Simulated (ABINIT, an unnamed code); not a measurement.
# A GW chain in ABINIT: BiTeI (P3m1), part 3 of 3

Wanted: ground state, empty states, screening and self-energy for BiTeI (P3m1).

ABINIT 10.8.3; LDA and many-body steps on it, plane waves. Known limits of the many-body steps: not at the basis limit; no spin-orbit coupling; coarse k mesh.

So far. Step 3 (Bands along the symmetry lines): The gap is 1.079 eV, −0.034 eV from the run before at this level. Step 4 (Empty states on the mesh, 3×3×2 mesh, 205 bands): On this mesh the gap is 1.113 eV.

## (5) Screening, 3×3×2 mesh, 187 bands, screening to 119.7 eV

The RPA dielectric matrix is built and inverted for each q.

This step: RPA screening on LDA, plane waves, norm-conserving pseudopotentials.

Contents of run.abi:

```
acell 3*1.0 Angstrom
rprim 
  4.339000001720 -0.000000000399 0.000000000000
  -2.169500000514 3.757684228710 0.000000000000
  0.000000000000 0.000000000000 6.854000000000
ntypat 3
znucl 83 52 53
natom 3
typat 1 2 3
xred 
  -0.000000000000 -0.000000000000 0.921045105379
  0.666666666667 0.333333333333 0.674954300809
  0.333333333333 0.666666666667 0.223300583812
pp_dirpath "pseudos"
pseudos "Bi.upf, Te.upf, I.upf"
ecut 39
ngkpt 3 3 2
nshiftk 1
shiftk 0 0 0
kptopt 1
chksymbreak 0
istwfk *1
occopt 1
irdwfk 1
optdriver 3
nband 187
ecuteps 4.4
inclvkb 2
awtr 1
symchi 1
indata_prefix "in"
outdata_prefix "out"
tmpdata_prefix "tmp"
```

On the command line:

```sh
$ OMP_NUM_THREADS=1 mpirun -n 8 abinit run.abi > log
```

Numbers of over 12 decimals in the logs are rounded to 6 here.

Output:

```text
.Version 10.8.3 of ABINIT. v10.8.2 released Aug 2026.

 Symmetries : space group P3 m 1 (#156); Bravais hP (primitive hexag.)
[... echo of the input left out ...]
== DATASET  1 ==================================================================
-   mpi_nproc: 8, omp_nthreads: 1 (-1 if OMP is not activated)

--- !DatasetInfo
iteration_state: {dtset: 1, }
dimensions: {natom: 3, nkpt: 6, mband: 187, nsppol: 1, nspinor: 1, nspden: 1, mpw: 8832, }
cutoff_energies: {ecut:  39.0, pawecutdg:  -1.0, }
electrons: {nelect:   6.40000000E+01, charge:   0.00000000E+00, occopt:   1.00000000E+00, tsmear:   1.00000000E-02, }

 SCREENING: Calculation of the susceptibility and dielectric matrices

 Based on a program developped by R.W. Godby, V. Olevano, G. Onida, and L. Reining.
 Incorporated in ABINIT by V. Olevano, G.-M. Rignanese, and M. Torrent.
.Using double precision arithmetic ; gwpc =  8

[... cell and pseudopotentials left out ...]
--------------------------------------------------------------------------------

 ==== K-mesh for the wavefunctions ====
 Number of points in the irreducible wedge :     6
[... list of points left out ...]
 Together with  6 symmetry operations and time-reversal symmetry
 yields    18 points in the full Brillouin Zone.

 ==== Q-mesh for the screening function ====
 Number of points in the irreducible wedge :     6
[... list of points left out ...]
 Together with  6 symmetry operations and time-reversal symmetry
 yields    18 points in the full Brillouin Zone.

 setmesh: FFT mesh size selected  =    27x   27x   50
          total number of points  =        36450

 vcoul_init : cutoff-mode = AUXILIARY_FUNCTION
 q-points for optical limit:   1
     1)      0.000010    0.000020    0.000030

- screening: taking advantage of time-reversal symmetry
- Maximum band index for partially occupied states nbvw = 32
- Remaining bands to be divided among processors   nbcw = 155
- Number of bands treated by each node ~19

 Number of electrons calculated from density =   64.0000; Expected =   64.0000
 average of density, n =  0.084865
 r_s =    1.4117
 omega_plasma =   28.1009 [eV]

 calculating chi0 at frequencies [eV] :
  1    0.000000E+00    0.000000E+00
  2    0.000000E+00    2.810090E+01

--------------------------------------------------------------------------------
  q-point number  1        q = ( 0.000000, 0.000000, 0.000000) [r.l.u.]
--------------------------------------------------------------------------------
[... chi0 elements left out ...]
 For q-point:  0.000010 0.000020 0.000030
  dielectric constant =  15.6598
  dielectric constant without local fields =  18.9001

  Average fulfillment of the sum rule on Im[epsilon] for q-point    1 :     67.01  [%]
[... wings left out ...]
  q-point number  2        q = ( 0.333333, 0.000000, 0.000000) [r.l.u.]
--------------------------------------------------------------------------------
[... chi0 elements left out ...]
  Average fulfillment of the sum rule on Im[epsilon] for q-point    2 :     72.11  [%]

 [... 4 further q-points ...]
```

Numbers from this step:

| Item | Value |
| --- | --- |
| ε∞ with local fields, on this mesh, along the program's q direction | 15.66 |
| the same without local fields | 18.90 |
| plasma frequency | 28.10 eV |
| plane waves in the screening matrix | 313 |

Local fields lower ε∞ by 17 %. On a Γ-centred mesh this coarse the value itself is usually too large, while a short band sum pulls it down.

## (6) Self-energy, 3×3×2 mesh, 187 bands, screening to 119.7 eV

The self-energy is evaluated for the states that the input lists, and the levels follow from it, in one-shot runs by the linearised quasiparticle equation.

This step: G0W0 on LDA, plane waves, norm-conserving pseudopotentials.

run.abi, as its differences from that of step 5:

```diff
@@ -24,8 +24,17 @@
 irdwfk 1
-optdriver 3
+optdriver 4
 nband 187
+gwcalctyp 0
+ecutsigx 39
+symsigma 1
+nkptgw 2
+kptgw 
+  0.0000000000 0.0000000000 0.5000000000
+  0.0000000000 0.0000000000 0.0000000000
+bdgw 
+  30 35
+  30 35
 ecuteps 4.4
-inclvkb 2
-awtr 1
-symchi 1
+irdscr 1
+ppmodel 1
 indata_prefix "in"
```

Output:

```text
.Version 10.8.3 of ABINIT. v10.8.2 released Aug 2026.

 Symmetries : space group P3 m 1 (#156); Bravais hP (primitive hexag.)
[... echo of the input left out ...]
== DATASET  1 ==================================================================
-   mpi_nproc: 8, omp_nthreads: 1 (-1 if OMP is not activated)

--- !DatasetInfo
iteration_state: {dtset: 1, }
dimensions: {natom: 3, nkpt: 6, mband: 187, nsppol: 1, nspinor: 1, nspden: 1, mpw: 8832, }
cutoff_energies: {ecut:  39.0, pawecutdg:  -1.0, }
electrons: {nelect:   6.40000000E+01, charge:   0.00000000E+00, occopt:   1.00000000E+00, tsmear:   1.00000000E-02, }

 SIGMA: Calculation of the GW corrections

 Based on a program developped by R.W. Godby, V. Olevano, G. Onida, and L. Reining.
 Incorporated in ABINIT by V. Olevano, G.-M. Rignanese, and M. Torrent.
.Using double precision arithmetic ; gwpc =  8

[... cell and pseudopotentials left out ...]
--------------------------------------------------------------------------------

 ==== K-mesh for the wavefunctions ====
 Number of points in the irreducible wedge :     6
[... list of points left out ...]
 Together with  6 symmetry operations and time-reversal symmetry
 yields    18 points in the full Brillouin Zone.

 ==== Q-mesh for screening function ====
 Number of points in the irreducible wedge :     6
[... list of points left out ...]
 Together with  6 symmetry operations and time-reversal symmetry
 yields    18 points in the full Brillouin Zone.

 vcoul_init : cutoff-mode = AUXILIARY_FUNCTION
 q-points for optical limit:   1
     1)      0.000010    0.000020    0.000030
 setmesh: FFT mesh size selected  =    40x   40x   75
          total number of points  =       120000

 Number of electrons calculated from density =   64.0000; Expected =   64.0000
 average of density, n =  0.084865
 r_s =    1.4117
 omega_plasma =   28.1009 [eV]

 === KS Band Gaps ===
  >>>> For spin  1
   Minimum direct gap =   1.1126 [eV], located at k-point      :   0.0000  0.0000  0.5000
   Fundamental gap    =   1.1126 [eV], Top of valence bands at :   0.0000  0.0000  0.5000
                                       Bottom of conduction at :   0.0000  0.0000  0.5000
 SIGMA fundamental parameters:
 PLASMON POLE MODEL  1
 number of plane-waves for SigmaX                 8785
 number of plane-waves for SigmaC and W            313
 number of plane-waves for wavefunctions          8785
 number of bands                                   187
 number of independent spin polarizations            1
 number of spinorial components                      1
 number of k-points in IBZ                           6
 number of q-points in IBZ                           6
 number of symmetry operations                       6
 number of k-points in BZ                           18
 number of q-points in BZ                           18
 number of frequencies for dSigma/dE                 9
 frequency step for dSigma/dE [eV]                0.25
 number of omega for Sigma on real axis              0
 max omega for Sigma on real axis  [eV]           0.00
 zcut for avoiding poles [eV]                     0.10

 EPSILON^-1 parameters (SCR file):
 dimension of the eps^-1 matrix on file            313
 dimension of the eps^-1 matrix used               313
 number of plane-waves for wavefunctions          8785
 number of bands                                   187
 number of q-points in IBZ                           6
 number of frequencies                               2
 number of real frequencies                          1
 number of imag frequencies                          1

 matrix elements of self-energy operator (all in [eV])

 Perturbative Calculation

--- !SelfEnergy_ee
iteration_state: {dtset: 1, }
kpoint     : [   0.000,    0.000,    0.500, ]
spin       : 1
KS_gap     :    1.113
QP_gap     :    1.589
Delta_QP_KS:    0.476
data: !SigmaeeData |
     Band     E0 <VxcDFT>   SigX SigC(E0)      Z dSigC/dE  Sig(E)    E-E0       E
       30   4.036 -13.201 -15.295   1.608   0.789  -0.267 -13.585  -0.384   3.652
       31   4.036 -13.201 -15.295   1.608   0.789  -0.267 -13.585  -0.384   3.652
       32   4.650 -13.117 -14.061   0.868   0.794  -0.260 -13.177  -0.060   4.590
       33   5.763 -11.988  -8.336  -3.135   0.804  -0.243 -11.573   0.416   6.178
       34   6.473 -12.278  -8.579  -3.097   0.800  -0.251 -11.797   0.481   6.954
       35   6.473 -12.278  -8.579  -3.097   0.800  -0.251 -11.797   0.481   6.954

--- !SelfEnergy_ee
iteration_state: {dtset: 1, }
kpoint     : [   0.000,    0.000,    0.000, ]
spin       : 1
KS_gap     :    2.320
QP_gap     :    2.772
Delta_QP_KS:    0.452
data: !SigmaeeData |
     Band     E0 <VxcDFT>   SigX SigC(E0)      Z dSigC/dE  Sig(E)    E-E0       E
       30   3.813 -13.053 -15.018   1.575   0.788  -0.269 -13.361  -0.308   3.504
       31   3.813 -13.053 -15.018   1.575   0.788  -0.269 -13.361  -0.308   3.504
       32   3.891 -12.816 -14.116   1.198   0.791  -0.264 -12.897  -0.081   3.811
       33   6.211 -11.991  -8.406  -3.121   0.799  -0.251 -11.620   0.371   6.583
       34   6.761 -12.608  -8.877  -3.138   0.797  -0.254 -12.135   0.473   7.234
       35   6.761 -12.608  -8.877  -3.138   0.797  -0.254 -12.135   0.473   7.234

== END DATASET(S) ==============================================================
================================================================================

 -outvars: echo values of variables after computation  --------
           etotal      0.0000000000E+00
            nband         187
             nkpt           6
          spgroup         156
 [... the other variables as echoed above ...]

 Calculation completed.
```

This step gave:

* G0W0 gap on the points computed: 1.588 eV
* starting gap on the mesh: 1.113 eV
* k of the valence top: 0, 0, 0.5
* k of the conduction bottom: 0, 0, 0.5
* Z at the valence top: 0.794
* Z at the conduction bottom: 0.804
* least direct G0W0 gap on the computed points: 1.588 eV

The gap on the mesh goes from 1.11 eV to 1.59 eV, a correction of +0.48 eV.

Limits: finite bands, cutoff and mesh; no spin-orbit coupling; coarse k mesh. v1 is the top filled band, c1 the lowest empty one. Levels before and after the correction, in eV, zero at the valence-band top of each column:

```tsv
	conduction bottom	valence top
Kohn-Sham	1.11	0.00
G0W0	1.59	0.00
```

```tsv
	level	energy (eV)
Kohn-Sham	(0 0 0.5) v3-v2	-0.614
Kohn-Sham	(0 0 0.5) v1	0.000
Kohn-Sham	(0 0 0.5) c1	1.113
Kohn-Sham	(0 0 0.5) c2-c3	1.823
G0W0	(0 0 0.5) v3-v2	-0.938
G0W0	(0 0 0.5) v1	0.000
G0W0	(0 0 0.5) c1	1.588
G0W0	(0 0 0.5) c2-c3	2.364
```

## (8) Results

| Quantity | Value |
| --- | --- |
| LDA gap | 1.08 eV, indirect (only 34 meV under the direct gap) |
| G0W0 gap on the mesh | 1.59 eV |
| G0W0 gap over the zone (rigid shift) | 1.55 eV |
| GW settings | 3×3×2 mesh, 187 bands, screening to 119.7 eV, Godby-Needs plasmon pole |
| known limits | not at the basis limit; no spin-orbit coupling; coarse k mesh |

G0W0 moves the gap on the mesh from 1.11 eV to 1.59 eV (+0.48 eV), with Z of 0.79 and 0.80 at the edges. The mesh misses the band edges by 0.03 eV in all; a rigid shift gives 1.55 eV for the zone. Local fields lower the RPA ε∞ on this mesh from 18.90 to 15.66; a Γ-centred mesh this coarse tends to raise both, most where the direct gap is narrow, while a short band sum lowers them. Only 2 of the mesh's irreducible points were corrected, so a valley elsewhere could overtake. Against experiment, by G0W0@LDA: the gap of 1.55 eV lies +1.17 eV from the measured 0.38 eV (optical, 2012). An exciton line or allowed optical edge lies below the quasiparticle gap by the binding energy; a forbidden edge can push the onset above it. The calculation has static nuclei and no excitons; a measured gap holds zero-point and thermal motion, which mostly lowers it. A miss this large is more than these effects usually give: tightly bound excitons can cover part of it, absorption edges can read low, one-shot GW can overshoot, and the runs shown don't tell these apart. Bands and cutoff are finite, so the gap is not at the basis limit. The miss can reach some tenths of an eV and take either sign; the mesh is an error of its own. In the G0W0 run levels were corrected at 2 k points alone, so a gap called «on the mesh» is the least over those, and an edge elsewhere would be missed. The 3×3×2 mesh is coarse for this cell, which bears on the long-range parts of exchange and screening. Where an edge is built on 6p states of lead, bismuth or thallium, scalar-relativistic gaps usually stand too wide, by a few tenths to over one eV. The many-body steps are scalar-relativistic: spin-orbit coupling is not in them.

[Paths, hosts, dates, memory and timing lines, banners, echoed tables and standing remarks are left out of the program output.]

[Logs are printed without paths, hosts, clocks, repeated set-up lines and the standing remarks that a program may print on its own settings, such as how far it seeks lower states.]

[Runs of the session that timed out or met a known fault of the program may be left out.]

[Hosts, paths, dates, database ids (printed as entryN), source tags and the programs' standing remarks are cut or masked in the printed files.]

[G0W0 gaps are taken among the corrected bands and points alone; a level outside them can change the order at an edge.]

[Where the unnamed code stands beside ABINIT at settings called matched, ABINIT's density can come from a denser mesh and the files from another edition; pairs whose starting gaps differed by over 0.03 eV were left out, so agreement reads better than it is.]
